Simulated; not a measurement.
# Al_Li in LiF (Fm-3m), charge −1, part 2 of 2

One charge state (−1) of a substitutional impurity in LiF (Fm-3m), run in a cell of 54 host atoms with 1 Li taken out and 1 Al put in.

Plane-wave PAW DFT, PBEsol; relaxation and single points of a defect supercell at fixed charge in a uniform background.

So far: The structure; Relaxing the atoms, PBEsol.

## (3) Levels and charges at this geometry

Level of this step: plane-wave PAW DFT, PBEsol; single point of a charged defect supercell on the structure relaxed with PBEsol; PAW set soft_1.

Defect states can disperse in a cell of this size, so the energy is taken again at a 2×2×2 shifted mesh, on the relaxed structure. This run also reports how far each state near the gap is spread, and the spin density at the nuclei.

The sampling is now a 2×2×2 shifted mesh.

qm1_M1.point/input.yaml reads:

```yaml
crystal:
  checkpoint: "../qm1_M1.relax.run"
  host: checkpoint
total_charge: -1
basis:
  ecutwfc: 420
  xc_grid: 2
hamiltonian:
  xc: pbesol
  pseudopotentials: { kind: paw, paw: { folder: soft_1 }, xc_functional: pbe }
kpoints:
  mp_grid: { grid: [2, 2, 2], shift: [0.5, 0.5, 0.5] }
magnetization:
  spin_polarized: true
  initial_magnetization: 1
  spin_locking: { lock_magnetization: hard }
scf:
  occupations: { method: fermi_dirac, width: 0.01 }
  max_iter: 60
output:
  forces: true
  eigenvalues: true
  charged_corrections:
    epsilon: 2.09
    static_epsilon: 9.46
    defect_position: [0.666667, 0.666667, 0.333333]
  eigenstates: { localisation: true }
  populations: true
  efg: {}
checkpoint:
  read: "../qm1_M1.relax.run"
  write: "../qm1_M1.point.run"
  compress: false
  write_wavefunctions: false
  write_every: 100000
```

Command:

```bash
dft run input.yaml --threads 4 --pin off --max-ram 7536MiB --backend cpu --events-out ev --progress --plain --runs-dir out
```

Numbers of over 12 decimals in the logs are rounded to 6 here.

The log of the run:

```text
[...]
crystal.checkpoint: the structure is that of <dir>, a `relax` run, at its step 13: its result, under pbesol at a charge of -1 e; 54 atoms read, 0 with a starting moment; crystal.structure_sha256 for this input is
[...]
Crystal: 54 atoms, lattice volume = 434.138 Å³
Basis set: ecut = 420 eV, 8441 PW (Γ), exchange–correlation on 120×120×120 points (8 copies of the dense FFT grid, shifted against one another)
Bands: 190, of which v1, the nominal top of the filled ones, is band 136 counted from 1 (135 counted from 0)
Symmetry: 1 space group operations
[...]
k-points: 4 of 8 (time reversal used)
[...]
Stability of the state it starts from, as read at its close in the collinear treatment: not read negative (Ritz values of 1 − χ₀K, real part plus size of imaginary part, from 1.0 to 1.1, by its mixing steps under no symmetry); [...]
Starting moments: Σ|m| = 1 μB on 54 of 54 sites; this step starts from the density that it was given
[...]
iter 1 solved again at ethr=1.20e-6 eV; its pass at ethr=3.10e-3 eV (dr2=3.25e-3 eV) is discarded
[...]
SCF iter   7: F=-27483.318690 eV  HF=-27483.318690 eV  |F-HF|=2.23e-9  |Δ(HF+E_count)|=   9.81e-9  Δρ=7.11e-7 (↑7.11e-7 ↓6.85e-7)  dr2=8.63e-9  dr2_m=2.23e-10  M=1.000 μB ∫|m|=1.057 μB  ethr=3.69e-11  ⟨swp⟩=13.0  Hψ=6805  notcnv=0
SCF 1 converged in 7 iterations: F = -27483.318690 eV  dr2 = 8.63e-9
[...]
SCF converged after 7 iterations
[...]
Magnetization: 1.0000 μB (136.0000 up, 135.0000 down)
Absolute magnetization: 1.0627 μB (∫|ρ↑−ρ↓|, with the PAW one-centre terms)
[...]
Per-site moments (μB) at R_I (Å): [(0.000760442, 0.728518), (0.000339364, 0.816201), (0.00010505, 0.818475), [... 51 left out ...]
Free energy (F): -27483.318690 eV
[...]
Internal energy: -27483.318690 eV  (E = F + TS)
E sigma→0 (E₀):  -27483.318690 eV
Fermi energy:    9.346954 (↑ 9.568657, ↓ 8.335853) eV
[...]
--- Forces (eV/Å), atoms counted from 1 ---
  atom   1  Li    -0.00134408    -0.00161586    -0.01209311
  atom   2  F      0.00121042     0.00039538     0.00040051
  [... 12 atoms left out ...]
  atom  15  Li    -0.00286259    -0.01509542    -0.01535164
  [... 12 atoms left out ...]
  atom  28  F      0.01683093     0.01125068    -0.06125509
  [... 3 atoms left out ...]
  atom  32  F      0.02532444    -0.04815008     0.00028706
  [... 1 atom left out ...]
  atom  34  F      0.03660441    -0.01689586    -0.00116375
  [... 4 atoms left out ...]
  atom  39  Li    -0.01022676     0.00028162    -0.00889622
  [... 4 atoms left out ...]
  atom  44  F     -0.04218283     0.01868985     0.00069289
  [... 1 atom left out ...]
  atom  46  F     -0.01358294     0.04471450     0.00052617
  [... 3 atoms left out ...]
  atom  50  F      0.00521486     0.00291039     0.04751953
  atom  51  Al    -0.02738264    -0.02022302    -0.01467246
  [... 1 atom left out ...]
  atom  53  Li    -0.00278378    -0.00057806     0.00151231
  [... 1 atom left out ...]
  max |Σ_I F_I| component: 1.85e-5 eV/Å
--- PAW observables at the nuclei: V_zz in 10²¹ V/m², potentials from the cell's mean, atoms counted from 1 ---
  [... 28 lines on atoms farther from the defect left out ...]
  atom  15  Li V_zz =    +0.022420   η = 0.8191   by run symmetry: allowed
            electrostatic potential = -166.803020 V   contact ρ = 93.007322 e/Å³   contact ρ_s (e/Å³): all electrons +0.052099, valence +0.051988
  [... 24 lines on atoms farther from the defect left out ...]
  atom  28  F  V_zz =    -2.869810   η = 0.0746   by run symmetry: allowed
[...]
atom  32  F  V_zz =    -2.366480   η = 0.2176   by run symmetry: allowed
[...]
atom  34  F  V_zz =    -2.585549   η = 0.0995   by run symmetry: allowed
[...]
atom  39  Li V_zz =    +0.022229   η = 0.7270   by run symmetry: allowed
[...]
atom  44  F  V_zz =    -1.885731   η = 0.4843   by run symmetry: allowed
[...]
atom  46  F  V_zz =    -2.914295   η = 0.0430   by run symmetry: allowed
[...]
atom  50  F  V_zz =    -3.143254   η = 0.0259   by run symmetry: allowed
[...]
atom  51  Al V_zz =    -8.590953   η = 0.0815   by run symmetry: allowed
[...]
atom  53  Li V_zz =    +0.023419   η = 0.5065   by run symmetry: allowed
[...]
--- Charged-cell corrections in eV (Makov–Payne, q = -1.000 e, ε = 2.090 of the electrons, 9.460 with the ions) ---
[...]
E_corr1          = +1.314032  (monopole, q²α_M/2εL)
  F Makov-Payne    = n/a  (the rows are of the electrons' constant alone; dft place-levels tells what screens the charge)
[...]
--- Band table (eV; the first three rows and the last of 8) ---
[...]
[... further k-points left out ...]
--- Löwdin populations: 54 sites ---
  site symbol       q [e]    m [muB]
     0     Li      2.2231     0.0010
     1      F      7.7230     0.0001
  [... 12 atoms left out ...]
    14     Li      2.2423     0.0124
  [... 12 atoms left out ...]
    27      F      7.6407     0.0204
  [... 3 atoms left out ...]
    31      F      7.6477     0.0173
  [... 1 atom left out ...]
    33      F      7.6903     0.0161
  [... 4 atoms left out ...]
    38     Li      2.2401     0.0105
  [... 4 atoms left out ...]
    43      F      7.6558     0.0134
  [... 1 atom left out ...]
    45      F      7.6995     0.0175
  [... 3 atoms left out ...]
    49      F      7.7051     0.0183
    50     Al      3.1375     0.7061
  [... 1 atom left out ...]
    52     Li      2.2387     0.0093
  [... 1 atom left out ...]
  spilling = 0.006186 (of n_electrons = 271.000000)
```

Elapsed: 52 s, on 4 threads of Arm Neoverse V1, shared host; peak memory 2 GiB.

Reading the cycles: dr2 is the Hartree energy of the density residual (eV), the measure of convergence; HF is the Harris–Foulkes estimate of the energy, which meets the free energy F at convergence.

Under PBEsol at a 2×2×2 shifted mesh the largest force component on this structure is 0.06 eV/Å.

From eigenstates.tsv, first k-point; energies on the run's zero. The participation number counts the atoms that a state is spread over, of 54; bands count from 0.

```csv
spin,band,energy (eV),occupation,participation,largest share on,share
down,129,1.248,1.00,8.8,F2,0.20
down,130,1.263,1.00,9.2,F12,0.21
down,131,1.281,1.00,8.6,F24,0.23
down,132,1.326,1.00,17.8,F50,0.09
down,133,1.342,1.00,14.9,F50,0.15
down,134,6.781,1.00,4.8,Al51,0.43
down,135,9.787,0.00,8.8,Al51,0.29
down,136,10.513,0.00,9.2,Al51,0.28
down,137,10.698,0.00,10.6,Al51,0.26
down,138,10.847,0.00,43.9,F6,0.05
down,139,11.752,0.00,45.6,Li5,0.04
up,130,1.239,1.00,12.2,F12,0.16
up,131,1.256,1.00,9.2,F24,0.25
up,132,1.303,1.00,18.3,F50,0.09
up,133,1.315,1.00,16.6,F50,0.13
up,134,6.297,1.00,5.0,Al51,0.41
up,135,8.831,1.00,7.4,Al51,0.32
up,136,10.339,0.00,8.9,Al51,0.29
up,137,10.543,0.00,10.1,Al51,0.26
up,138,10.814,0.00,43.6,F6,0.05
up,139,11.672,0.00,39.8,F26,0.05
up,140,11.842,0.00,43.0,F52,0.05
```

Under PBEsol at the first k-point of a 2×2×2 shifted mesh, the highest filled state is spin up, spread over 7 of 54 atoms, and the lowest empty one, 0.96 eV above it, is spin down, spread over 9 of 54 atoms.

Löwdin populations of the atoms near the centre, and their excess over far atoms of the same element, which can also hold differences between inequivalent host sites (the log counts sites from 0):

```csv
atom,distance from the centre (Å),electrons,excess
Al51,0.40,3.138,-
F28,2.27,7.641,-0.082
F32,2.29,7.648,-0.075
F34,2.30,7.690,-0.032
F44,2.31,7.656,-0.067
F46,2.33,7.699,-0.023
F50,2.34,7.705,-0.017
Li15,2.66,2.242,0.019
```

The largest moments in the atoms' spheres: Al51 0.09, F28 0.02, F26 0.02, F50 0.02, F46 0.02, F32 0.02 μB.

Isotropic hyperfine couplings from the contact spin densities (Fermi contact term with core polarisation, no dipolar part), the largest:

```csv
atom,isotope,distance from the centre (Å),contact spin density (e/Å³),A (MHz)
F26,19F,3.66,0.925,576.7
F50,19F,2.34,0.822,512.4
F46,19F,2.33,0.770,479.9
F34,19F,2.30,0.677,422.1
F28,19F,2.27,0.318,198.3
F32,19F,2.29,0.218,135.8
Al51,27Al,0.40,-0.503,-86.9
F52,19F,3.45,0.137,85.2
F44,19F,2.31,0.0863,53.8
Li33,7Li,2.99,0.190,48.8
```

From the caveats of place-levels on the PBEsol run of this state at a 2×2×2 shifted mesh, each cut to its opening words:

- charge −1 (1 μB): its alignment with the host at atomic sites is doubtful: the cell is too small to show whether the defect's potential has decayed: take a larger one

## (4) Outcome

| Property | Result |
| --- | --- |
| charge | −1 |
| total moment | 1.00 μB, locked in the input |
| energy gained in the first finished relaxation of this state as set up | 2.95 eV, from the randomly displaced start |
| largest displacement from the ideal sites | 0.44 Å |
| neighbours of Al51 | F 2.08, F 2.14, F 2.20, F 2.50, F 2.57, F 2.62, Li 2.64, Li 2.65, Li 2.66 Å |
| correction by place-levels, image charge and alignment (PBEsol) | 0.08 eV |
| move of Al51 off its site | 0.40 Å |
| highest filled state at the first k-point | spin up, spread over 7 of 54 atoms |
| lowest empty state at the first k-point | 0.96 eV above it, spin down, spread over 9 of 54 atoms |
| largest contact hyperfine coupling | 577 MHz (19F, F26) |

In words: At charge −1 the cell relaxes by 2.95 eV from its start (a figure that depends in part on that start) in its first finished relaxation; after the last one (PBEsol) atoms stand up to 0.44 Å from the ideal sites; at the first k-point the highest filled state is spread over 7 of 54 atoms and the lowest empty one lies 0.96 eV above it. place-levels (PBEsol) holds charge −1 at 1 μB, and puts (0/−1) at 8.61 eV above the valence top, with a gap of 9.06 eV. The energy fell by 2.952 eV from the randomly displaced start; against the sites as typed, F28 ends farthest off, by 0.44 Å, once the mean shift is taken out. Against a neutral run at the same places, place-levels reads the difference in charge as narrow (0.95 Å where it is widest against the cell, wide from 1.20 Å); the carrier so read can be that of either run. Limits: the images are only 8.5 Å apart; PBEsol makes the gap too small and tends to spread out bound carriers.

[Logs are printed without paths, hosts, clocks, repeated set-up lines and the standing remarks that a program may print on its own settings, such as how far it seeks lower states.]

[Hosts, paths, dates, database ids (printed as entryN), source tags and the programs' standing remarks are cut or masked in the printed files.]

[A defect's name tells the site on which it was built; relaxed atoms can leave that site.]

[For some hosts the program warned that the k-mesh of the response run may be too coarse for force constants and the static dielectric constant; such warnings are not shown here.]
